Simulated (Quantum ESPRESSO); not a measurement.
# ZrO2 (Cubic zirconia): zone-centre phonons, part 3 of 4

Aim: the zone-centre modes of ZrO2 (Cubic zirconia).

Quantum ESPRESSO 7.5; DFT LDA, scalar-relativistic, plane waves, PseudoDojo norm-conserving pseudopotentials.

So far. Step 6 (Modes with the sum rule): The rule moves no optical mode by more than 0.1 cm⁻¹. Step 7 (The LO-TO splitting (1 0 0)): The field moves one mode, from 265 to 667 cm⁻¹; the others stay.

The database entry behind the starting cell differs from later determinations by our own check (about 0.5 % short), so it need not match the best structure at ambient conditions.

### Step 9. Zone-centre response, volume × 0.94

It starts from a fresh copy of the ground state of step 8.

Input file ph.in:

```
phonons
&inputph
   prefix = 'x'
   outdir = './tmp'
   fildyn = 's.dyn'
   tr2_ph = 1.0d-18
   epsil = .true.
/
0.000000000000 0.000000000000 0.000000000000
```

On the command line:

```console
> OMP_NUM_THREADS=1 mpirun -n 4 ph.x -nk 4 -in ph.in > ph.out
```

Log:

```text
[banners, grids, parts of the stress and lines that vanish by symmetry left out]
[banner, memory and clock lines left out]
Program PHONON v.7.5

     ./tmp/x.save/

     IMPORTANT: XC functional enforced from input :
     Exchange-correlation= PW
                           (   1   4   0   0   0   0   0)
     Any further DFT definition will be discarded
     Please, verify this is what you really want

     G-vector sticks info

     Reading collected, re-writing distributed wavefunctions in ./tmp/

     Number and degeneracy of irreps per q-point
       N         xq(1)         xq(2)         xq(3)   N irreps
       1   0.000000000   0.000000000   0.000000000       3
        3   3   3

     Calculation of q =    0.0000000   0.0000000   0.0000000

     phonons

     bravais-lattice index     =            0
     lattice parameter (alat)  =       6.5766  a.u.
     unit-cell volume          =     201.1378 (a.u.)^3
     number of atoms/cell      =            3
     number of atomic types    =            2
     kinetic-energy cut-off    =      92.0000  Ry
     charge density cut-off    =     368.0000  Ry
     convergence threshold     =      1.0E-18
     beta                      =       0.7000
     number of iterations used =            4
     Exchange-correlation= PW
                           (   1   4   0   0   0   0   0)

     celldm(1)=    6.57662  celldm(2)=    0.00000  celldm(3)=    0.00000
     celldm(4)=    0.00000  celldm(5)=    0.00000  celldm(6)=    0.00000

     crystal axes: (cart. coord. in units of alat)
               a(1) = ( -0.7071  0.0000  0.7071 )
               a(2) = (  0.0000  0.7071  0.7071 )
               a(3) = ( -0.7071  0.7071  0.0000 )

     reciprocal axes: (cart. coord. in units 2 pi/alat)
               b(1) = ( -0.7071 -0.7071  0.7071 )
               b(2) = (  0.7071  0.7071  0.7071 )
               b(3) = ( -0.7071  0.7071 -0.7071 )

     Atoms inside the unit cell:

     Cartesian axes

     site n.  atom      mass           positions (alat units)
        1  Zr     91.2240   tau(    1) = (    0.00000    0.00000    0.00000  )
        2  O      15.9990   tau(    2) = (   -1.06066    1.06066    1.06066  )
        3  O      15.9990   tau(    3) = (   -0.35355    0.35355    0.35355  )

     Computing dynamical matrix for
                    q = (   0.0000000   0.0000000   0.0000000 )

     49 Sym.Ops. (with q -> -q+G )

     G cutoff =  403.1752  (  23973 G-vectors)     FFT grid: ( 45, 45, 45)
     number of k points=    29
                       cart. coord. in units 2pi/alat
        k(    1) = (   0.0000000   0.0000000   0.0000000), wk =   0.0039062
        k(    2) = (  -0.0883883   0.0883883  -0.0883883), wk =   0.0312500
        k(    3) = (  -0.1767767   0.1767767  -0.1767767), wk =   0.0312500
        [... further k-points left out ...]

     PseudoPot. # 1 for Zr read from file:
     ./pseudo/Zr.upf
     Pseudo is Norm-conserving + core correction, Zval = 12.0
     Using radial grid of 1584 points,  6 beta functions with:
                l(1) =   0
                l(2) =   0
                l(3) =   1
                l(4) =   1
                l(5) =   2
                l(6) =   2

     PseudoPot. # 2 for O  read from file:
     ./pseudo/O.upf
     Pseudo is Norm-conserving + core correction, Zval =  6.0
     Using radial grid of  926 points,  5 beta functions with:
                l(1) =   0
                l(2) =   0
                l(3) =   1
                l(4) =   1
                l(5) =   2

     Mode symmetry, O_h (m-3m)  point group:

     Electric field:
     Dielectric constant
     Born effective charges as d Force / d E

     Atomic displacements:
     There are    3 irreducible representations

     Representation     1      3 modes -  To be done

     Representation     2      3 modes -  To be done

     Representation     3      3 modes -  To be done

     Alpha used in Ewald sum =   2.8000

     Electric Fields Calculation

      iter #   1   av.it.:   7.5
      thresh= 1.000E-02 alpha_mix =  0.700 |ddv_scf|^2 =  2.495E-08

      iter #   2   av.it.:  14.0
      thresh= 1.580E-05 alpha_mix =  0.700 |ddv_scf|^2 =  1.211E-09

      iter #   3   av.it.:  13.9
      thresh= 3.480E-06 alpha_mix =  0.700 |ddv_scf|^2 =  4.774E-11

      iter #   4   av.it.:  14.1
      thresh= 6.909E-07 alpha_mix =  0.700 |ddv_scf|^2 =  9.396E-13

      iter #   5   av.it.:  13.9
      thresh= 9.693E-08 alpha_mix =  0.700 |ddv_scf|^2 =  2.487E-14

      iter #   6   av.it.:  13.4
      thresh= 1.577E-08 alpha_mix =  0.700 |ddv_scf|^2 =  4.223E-17

      iter #   7   av.it.:  14.1
      thresh= 6.498E-10 alpha_mix =  0.700 |ddv_scf|^2 =  2.050E-18

      iter #   8   av.it.:  14.3
      thresh= 1.432E-10 alpha_mix =  0.700 |ddv_scf|^2 =  7.897E-21

     End of electric fields calculation

          Dielectric constant in cartesian axis

          (       5.725354238      -0.000000000      -0.000000000 )
          (      -0.000000000       5.725354238      -0.000000000 )
          (      -0.000000000      -0.000000000       5.725354238 )

          Effective charges (d Force / dE) in cartesian axis without acoustic sum rule applied (asr)

           atom    1  Zr    Mean Z*:        5.76576
      Ex  (        5.76576        0.00000        0.00000 )
      Ey  (        0.00000        5.76576        0.00000 )
      Ez  (        0.00000       -0.00000        5.76576 )
           atom    2  O     Mean Z*:       -2.88274
      Ex  (       -2.88274       -0.00000       -0.00000 )
      Ey  (       -0.00000       -2.88274        0.00000 )
      Ez  (       -0.00000       -0.00000       -2.88274 )
           atom    3  O     Mean Z*:       -2.88274
      Ex  (       -2.88274       -0.00000        0.00000 )
      Ey  (       -0.00000       -2.88274       -0.00000 )
      Ez  (        0.00000        0.00000       -2.88274 )

          Effective charges Sum: Mean:        0.00028
              0.00028       -0.00000        0.00000
             -0.00000        0.00028       -0.00000
              0.00000        0.00000        0.00028

          Effective charges (d Force / dE) in cartesian axis with asr applied:
           atom    1  Zr    Mean Z*:        5.76567
      E*x (        5.76567        0.00000        0.00000 )
      E*y (        0.00000        5.76567        0.00000 )
      E*z (        0.00000       -0.00000        5.76567 )
           atom    2  O     Mean Z*:       -2.88283
      E*x (       -2.88283       -0.00000       -0.00000 )
      E*y (        0.00000       -2.88283        0.00000 )
      E*z (       -0.00000       -0.00000       -2.88283 )
           atom    3  O     Mean Z*:       -2.88283
      E*x (       -2.88283       -0.00000        0.00000 )
      E*y (       -0.00000       -2.88283       -0.00000 )
      E*z (        0.00000        0.00000       -2.88283 )

     Representation #   1 modes #   1   2   3

     Self-consistent Calculation

      iter #   1   av.it.:   8.1
      thresh= 1.000E-02 alpha_mix =  0.700 |ddv_scf|^2 =  8.011E-07

      iter #   2   av.it.:  14.1
      thresh= 8.950E-05 alpha_mix =  0.700 |ddv_scf|^2 =  2.605E-08

      iter #   3   av.it.:  14.0
      thresh= 1.614E-05 alpha_mix =  0.700 |ddv_scf|^2 =  4.434E-11

      iter #   4   av.it.:  14.2
      thresh= 6.659E-07 alpha_mix =  0.700 |ddv_scf|^2 =  4.184E-13

      iter #   5   av.it.:  13.9
      thresh= 6.468E-08 alpha_mix =  0.700 |ddv_scf|^2 =  3.306E-15

      iter #   6   av.it.:  14.2
      thresh= 5.750E-09 alpha_mix =  0.700 |ddv_scf|^2 =  1.440E-17

[...]
End of self-consistent calculation

     Convergence has been achieved

     Representation #   2 modes #   4   5   6

     Self-consistent Calculation

[...]
End of self-consistent calculation

     Convergence has been achieved

     Representation #   3 modes #   7   8   9

     Self-consistent Calculation

[...]
iter #   2   av.it.:  14.3
      thresh= 9.104E-05 alpha_mix =  0.700 |ddv_scf|^2 =  6.555E-08

      iter #   3   av.it.:  14.0
      thresh= 2.560E-05 alpha_mix =  0.700 |ddv_scf|^2 =  4.688E-10

      iter #   4   av.it.:  13.8
      thresh= 2.165E-06 alpha_mix =  0.700 |ddv_scf|^2 =  1.882E-12

      iter #   5   av.it.:  14.0
      thresh= 1.372E-07 alpha_mix =  0.700 |ddv_scf|^2 =  1.027E-14

      iter #   6   av.it.:  14.4
      thresh= 1.013E-08 alpha_mix =  0.700 |ddv_scf|^2 =  1.263E-16

      iter #   7   av.it.:  14.2
      thresh= 1.124E-09 alpha_mix =  0.700 |ddv_scf|^2 =  1.812E-18

      iter #   8   av.it.:  14.4
      thresh= 1.346E-10 alpha_mix =  0.700 |ddv_scf|^2 =  3.417E-20

     End of self-consistent calculation

     Convergence has been achieved

     Number of q in the star =    1
     List of q in the star:
          1   0.000000000   0.000000000   0.000000000

          Dielectric constant in cartesian axis

          (       5.725354238      -0.000000000      -0.000000000 )
          (      -0.000000000       5.725354238      -0.000000000 )
          (      -0.000000000      -0.000000000       5.725354238 )

          Effective charges (d Force / dE) in cartesian axis without acoustic sum rule applied (asr)

           atom    1  Zr    Mean Z*:        5.76576
      Ex  (        5.76576        0.00000        0.00000 )
      Ey  (        0.00000        5.76576        0.00000 )
      Ez  (        0.00000       -0.00000        5.76576 )
           atom    2  O     Mean Z*:       -2.88274
      Ex  (       -2.88274       -0.00000       -0.00000 )
      Ey  (       -0.00000       -2.88274        0.00000 )
      Ez  (       -0.00000       -0.00000       -2.88274 )
           atom    3  O     Mean Z*:       -2.88274
      Ex  (       -2.88274       -0.00000        0.00000 )
      Ey  (       -0.00000       -2.88274       -0.00000 )
      Ez  (        0.00000        0.00000       -2.88274 )

          Effective charges Sum: Mean:        0.00028
              0.00028       -0.00000        0.00000
             -0.00000        0.00028       -0.00000
              0.00000        0.00000        0.00028

          Effective charges (d Force / dE) in cartesian axis with asr applied:
           atom    1  Zr    Mean Z*:        5.76567
      E*x (        5.76567        0.00000        0.00000 )
      E*y (        0.00000        5.76567        0.00000 )
      E*z (        0.00000       -0.00000        5.76567 )
           atom    2  O     Mean Z*:       -2.88283
      E*x (       -2.88283       -0.00000       -0.00000 )
      E*y (        0.00000       -2.88283        0.00000 )
      E*z (       -0.00000       -0.00000       -2.88283 )
           atom    3  O     Mean Z*:       -2.88283
      E*x (       -2.88283       -0.00000        0.00000 )
      E*y (       -0.00000       -2.88283       -0.00000 )
      E*z (        0.00000        0.00000       -2.88283 )

     Diagonalizing the dynamical matrix

     q = (    0.000000000   0.000000000   0.000000000 )

 **************************************************************************
     freq (    1) =      -0.027580 [THz] =      -0.919980 [cm-1]
     freq (    2) =      -0.027580 [THz] =      -0.919980 [cm-1]
     freq (    3) =      -0.027580 [THz] =      -0.919980 [cm-1]
     freq (    4) =       9.947397 [THz] =     331.809452 [cm-1]
     freq (    5) =       9.947397 [THz] =     331.809452 [cm-1]
     freq (    6) =       9.947397 [THz] =     331.809452 [cm-1]
     freq (    7) =      19.159895 [THz] =     639.105311 [cm-1]
     freq (    8) =      19.159895 [THz] =     639.105311 [cm-1]
     freq (    9) =      19.159895 [THz] =     639.105311 [cm-1]
 **************************************************************************

     Mode symmetry, O_h (m-3m)  point group:

     freq (   1-   3) =         -0.9  [cm-1]   --> T_1u G_15  G_4- I
     freq (   4-   6) =        331.8  [cm-1]   --> T_1u G_15  G_4- I
     freq (   7-   9) =        639.1  [cm-1]   --> T_2g G_25' G_5+ R
```

Wall time 3.1 min (4 MPI ranks of Intel Xeon at 2.60GHz (Ice Lake), shared host); 13 min of CPU time.

This step gave:

- miss of the charge sum rule: 2.80e-4 e
- largest acoustic frequency at the zone centre before the sum rule: -0.92 cm⁻¹
- highest optical zone-centre mode (no LO-TO term): 639.1 cm⁻¹
- lowest optical zone-centre mode: 331.8 cm⁻¹
- mean high-frequency dielectric constant: 5.725
- largest Born charge in size (third of the trace): 5.766 e

Born charge (rows field, columns displacement), before the sum rule (e), principal values of the symmetric part by kind of site:

```csv
atom,atoms with these values,low,middle,high,mean
Zr1,1,5.77,5.77,5.77,5.77
O2,2,-2.88,-2.88,-2.88,-2.88
```

In full for Zr1:

```
5.77 0.00 0.00
0.00 5.77 0.00
0.00 0.00 5.77
```

High-frequency dielectric tensor:

```
5.73 0.00 0.00
0.00 5.73 0.00
0.00 0.00 5.73
```

The highest optical mode without the LO-TO term lies at 639.1 cm⁻¹, and the lowest at 331.8 cm⁻¹.

### Step 10. Self-consistent run for the response, volume × 0.97

Input file scf.in:

```
&control
   calculation = 'scf'
   prefix = 'x'
   outdir = './tmp'
   pseudo_dir = './pseudo'
   tprnfor = .true.
   tstress = .true.
/
&system
   ibrav = 0
   nat = 3
   ntyp = 2
   ecutwfc = 92.0
   occupations = 'fixed'
   nbnd = 14
/
&electrons
   conv_thr = 1.0d-12
   mixing_beta = 0.7
   electron_maxstep = 100
/
ATOMIC_SPECIES
 Zr     91.2240  Zr.upf
 O      15.9990  O.upf
CELL_PARAMETERS angstrom
    -2.486777709    0.000000000    2.486777709
     0.000000000    2.486777709    2.486777709
    -2.486777709    2.486777709    0.000000000
ATOMIC_POSITIONS crystal
 Zr     0.000000000   0.000000000   0.000000000
 O      0.750000000   0.750000000   0.750000000
 O      0.250000000   0.250000000   0.250000000
K_POINTS automatic
 8 8 8 0 0 0
```

On the command line:

```console
> OMP_NUM_THREADS=1 mpirun -n 4 pw.x -nk 4 -in scf.in > scf.out
```

Log:

```text
[banners, grids, parts of the stress and lines that vanish by symmetry left out]
[banner, memory and clock lines left out]
Program PWSCF v.7.5

[...]
kinetic-energy cutoff     =      92.0000  Ry
     charge density cutoff     =     368.0000  Ry
     scf convergence threshold =      1.0E-12
[...]
Exchange-correlation= SLA  PW   NOGX NOGC
                           (   1   4   0   0   0   0   0)
[...]
48 Sym. Ops., with inversion, found
[...]
number of k points=    29
[...]
End of self-consistent calculation
[...]
highest occupied, lowest unoccupied level (ev):    13.0270   16.4635
!    total energy              =    -167.85863290 Ry
[...]
convergence has been achieved in  16 iterations
[...]
atom    1 type  1   force =     0.00000000    0.00000000   -0.00000000
     atom    2 type  2   force =    -0.00000000    0.00000000   -0.00000000
     atom    3 type  2   force =     0.00000000   -0.00000000    0.00000000
     Total force =     0.000000     Total SCF correction =     0.000000
[...]
total   stress  (Ry/bohr**3)                   (kbar)     P=       88.08
[...]
XML data file, charge density, pseudopotentials, collected wavefunctions
```

Wall time 11 s (4 MPI ranks); 44 s of CPU time.

Read from the output:

* volume per atom: 10.25 Å³
* pressure: 8.808 GPa
* gap on the k-mesh: 3.437 eV

### Step 11. Linear response at Γ, volume × 0.97

It starts from a fresh copy of the ground state of step 10.

ph.in is that of step 9.

On the command line:

```console
> OMP_NUM_THREADS=1 mpirun -n 4 ph.x -nk 4 -in ph.in > ph.out
```

Log:

```text
[banners, grids, parts of the stress and lines that vanish by symmetry left out]
[banner, memory and clock lines left out]
Program PHONON v.7.5

[...]
Exchange-correlation= PW
                           (   1   4   0   0   0   0   0)
[...]
kinetic-energy cut-off    =      92.0000  Ry
     charge density cut-off    =     368.0000  Ry
     convergence threshold     =      1.0E-18
[...]
Exchange-correlation= PW
                           (   1   4   0   0   0   0   0)
[...]
q = (   0.0000000   0.0000000   0.0000000 )
     49 Sym.Ops. (with q -> -q+G )
     G cutoff =  411.7084  (  24693 G-vectors)     FFT grid: ( 45, 45, 45)
     number of k points=    29
[...]
Mode symmetry, O_h (m-3m)  point group:
[...]
Dielectric constant
[...]
End of electric fields calculation
          Dielectric constant in cartesian axis
          (       5.744400665       0.000000000       0.000000000 )
[...]
Effective charges Sum: Mean:        0.00030
[...]
Effective charges (d Force / dE) in cartesian axis with asr applied:
           atom    1  Zr    Mean Z*:        5.75256
[...]
atom    2  O     Mean Z*:       -2.87628
[...]
atom    3  O     Mean Z*:       -2.87628
[...]
q = (    0.000000000   0.000000000   0.000000000 )
[...]
freq (    1) =      -0.029805 [THz] =      -0.994174 [cm-1]
     freq (    2) =      -0.029805 [THz] =      -0.994174 [cm-1]
     freq (    3) =      -0.029805 [THz] =      -0.994174 [cm-1]
     freq (    4) =       8.944364 [THz] =     298.351859 [cm-1]
     freq (    5) =       8.944364 [THz] =     298.351859 [cm-1]
     freq (    6) =       8.944364 [THz] =     298.351859 [cm-1]
     freq (    7) =      18.290847 [THz] =     610.116997 [cm-1]
     freq (    8) =      18.290847 [THz] =     610.116997 [cm-1]
     freq (    9) =      18.290847 [THz] =     610.116997 [cm-1]
[...]
Mode symmetry, O_h (m-3m)  point group:
     freq (   1-   3) =         -1.0  [cm-1]   --> T_1u G_15  G_4- I
     freq (   4-   6) =        298.4  [cm-1]   --> T_1u G_15  G_4- I
     freq (   7-   9) =        610.1  [cm-1]   --> T_2g G_25' G_5+ R
```

It took 3.3 min on 4 MPI ranks; 13 min of CPU time.

Read from the output:

| Quantity | Value |
| --- | --- |
| miss of the charge sum rule | 3.00e-4 e |
| largest acoustic frequency at the zone centre before the sum rule | -0.99 cm⁻¹ |
| highest optical zone-centre mode (no LO-TO term) | 610.1 cm⁻¹ |
| lowest optical zone-centre mode | 298.4 cm⁻¹ |
| mean high-frequency dielectric constant | 5.744 |
| largest Born charge in size (third of the trace) | 5.753 e |

Born charge (rows field, columns displacement), before the sum rule (e), principal values of the symmetric part by kind of site:

```csv
atom,atoms with these values,low,middle,high,mean
Zr1,1,5.75,5.75,5.75,5.75
O2,2,-2.88,-2.88,-2.88,-2.88
```

In full for O2:

```
-2.88  0.00  0.00
 0.00 -2.88  0.00
 0.00  0.00 -2.88
```

The highest optical mode without the LO-TO term lies at 610.1 cm⁻¹, -29.0 from the run before, and the lowest at 298.4 cm⁻¹.

### Step 12. Ground state, volume × 1.03

Changes to scf.in since step 10:

```diff
@@ -25,5 +25,5 @@
 CELL_PARAMETERS angstrom
-    -2.486777709    0.000000000    2.486777709
-     0.000000000    2.486777709    2.486777709
-    -2.486777709    2.486777709    0.000000000
+    -2.537029181    0.000000000    2.537029181
+     0.000000000    2.537029181    2.537029181
+    -2.537029181    2.537029181    0.000000000
 ATOMIC_POSITIONS crystal
```

On the command line:

```console
> OMP_NUM_THREADS=1 mpirun -n 4 pw.x -nk 4 -in scf.in > scf.out
```

Log:

```text
[banners, grids, parts of the stress and lines that vanish by symmetry left out]
[banner, memory and clock lines left out]
Program PWSCF v.7.5

[...]
kinetic-energy cutoff     =      92.0000  Ry
     charge density cutoff     =     368.0000  Ry
     scf convergence threshold =      1.0E-12
[...]
Exchange-correlation= SLA  PW   NOGX NOGC
                           (   1   4   0   0   0   0   0)
[...]
48 Sym. Ops., with inversion, found
[...]
number of k points=    29
[...]
End of self-consistent calculation
[...]
highest occupied, lowest unoccupied level (ev):    12.0105   15.2901
!    total energy              =    -167.85882360 Ry
[...]
convergence has been achieved in  14 iterations
[...]
atom    1 type  1   force =     0.00000000    0.00000000    0.00000000
     atom    2 type  2   force =    -0.00000000   -0.00000000    0.00000000
     atom    3 type  2   force =     0.00000000    0.00000000   -0.00000000
     Total force =     0.000000     Total SCF correction =     0.000000
[...]
total   stress  (Ry/bohr**3)                   (kbar)     P=      -75.30
[...]
XML data file, charge density, pseudopotentials, collected wavefunctions
```

Run time: 10 s. Hardware: 4 MPI ranks; 41 s of CPU time.

Read from the output:

```yaml
volume_per_atom: 10.89 Å³
pressure: -7.530 GPa
gap_on_the_k_mesh: 3.280 eV
```

(Part 3 of 4 ends here.)

[Host names and launcher messages were left out of these logs when they were recorded.]

[Logs are printed without paths, hosts, clocks, repeated set-up lines and the standing remarks that a program may print on its own settings, such as how far it seeks lower states.]

[Hosts, paths, dates, database ids (printed as entryN), source tags and the programs' standing remarks are cut or masked in the printed files.]
